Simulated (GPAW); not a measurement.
Entries from a set of simulations; values are calculated unless marked as measured.

```cif
data_hf8sib7
_symmetry_space_group_name_H-M 'P 1'
_symmetry_Int_Tables_number 1
_cell_length_a 6.5337
_cell_length_b 6.5337
_cell_length_c 6.5337
_cell_angle_alpha 60.000
_cell_angle_beta 60.000
_cell_angle_gamma 60.000
_cell_volume 197.22
loop_
_atom_site_label
_atom_site_type_symbol
_atom_site_fract_x
_atom_site_fract_y
_atom_site_fract_z
_atom_site_occupancy
Hf1 Hf 0.25000 0.25000 0.25000 1
Hf2 Hf 0.26069 0.26069 0.73931 1
Hf3 Hf 0.26069 0.73931 0.26069 1
Hf4 Hf 0.73931 0.26069 0.26069 1
Hf5 Hf 0.26069 0.73931 0.73931 1
Hf6 Hf 0.73931 0.26069 0.73931 1
Hf7 Hf 0.73931 0.73931 0.26069 1
Hf8 Hf 0.75000 0.75000 0.75000 1
Si9 Si 0.00000 0.00000 0.00000 1
B10 B 0.00000 0.00000 0.50000 1
B11 B 0.00000 0.50000 0.00000 1
B12 B 0.50000 0.00000 0.00000 1
B13 B 0.00000 0.50000 0.50000 1
B14 B 0.50000 0.00000 0.50000 1
B15 B 0.50000 0.50000 0.00000 1
B16 B 0.50000 0.50000 0.50000 1
_calc_subject 'Si on a B site in HfB: the Si K absorption edge'
_calc_method 'X-ray absorption from dipole matrix elements to empty bands, plane-wave PAW PBE (and 2 further levels or steps)'
_calc_program 'GPAW 26.7.0'
_calc_settings_of_one_run 'absorber element Si, edge K, core hole XCH, cutoff 400 eV, 4×4×4 k-mesh, smearing width 0.1 eV, collinear spin, charge keyword -1 e, hole distance 6.534 Å, k mesh spectrum 6×6×6, empty bands 134, core width tabulated 0.48 eV, starting moments on Si, summing to 0.5 μB'
_calc_cost '7 runs, 21 min in all on 4 MPI ranks of Arm Neoverse V1, shared host (the runs of this entry)'
_calc_absorber_and_edge 'Si K, atom 9 of the ground-state input (counted from 1)'
_calc_surroundings '6 Hf at 2.41 Å (octahedral; the defect atom itself)'
_calc_highest_intensity_below_16_ev '15.9 eV above the zero, height 1.99'
_calc_photon_energy_of_the_zero_spin_polarised_hole_raw '1833.7 eV (uncertain by a few eV)'
```

[Logs are printed without paths, hosts, clocks, repeated set-up lines and the standing remarks that a program may print on its own settings, such as how far it seeks lower states.]

[Hosts, paths, dates, database ids (printed as entryN), source tags and the programs' standing remarks are cut or masked in the printed files.]

[Lists of maxima count a maximum above −3 eV only where it reaches 4 % of the highest in the window and stands out from its surroundings by 2 % of it (1.5 % where it reaches 55 %); shoulders and weaker maxima are passed over, and of the rest the first, up to two pre-edge ones and the few strongest are named.]
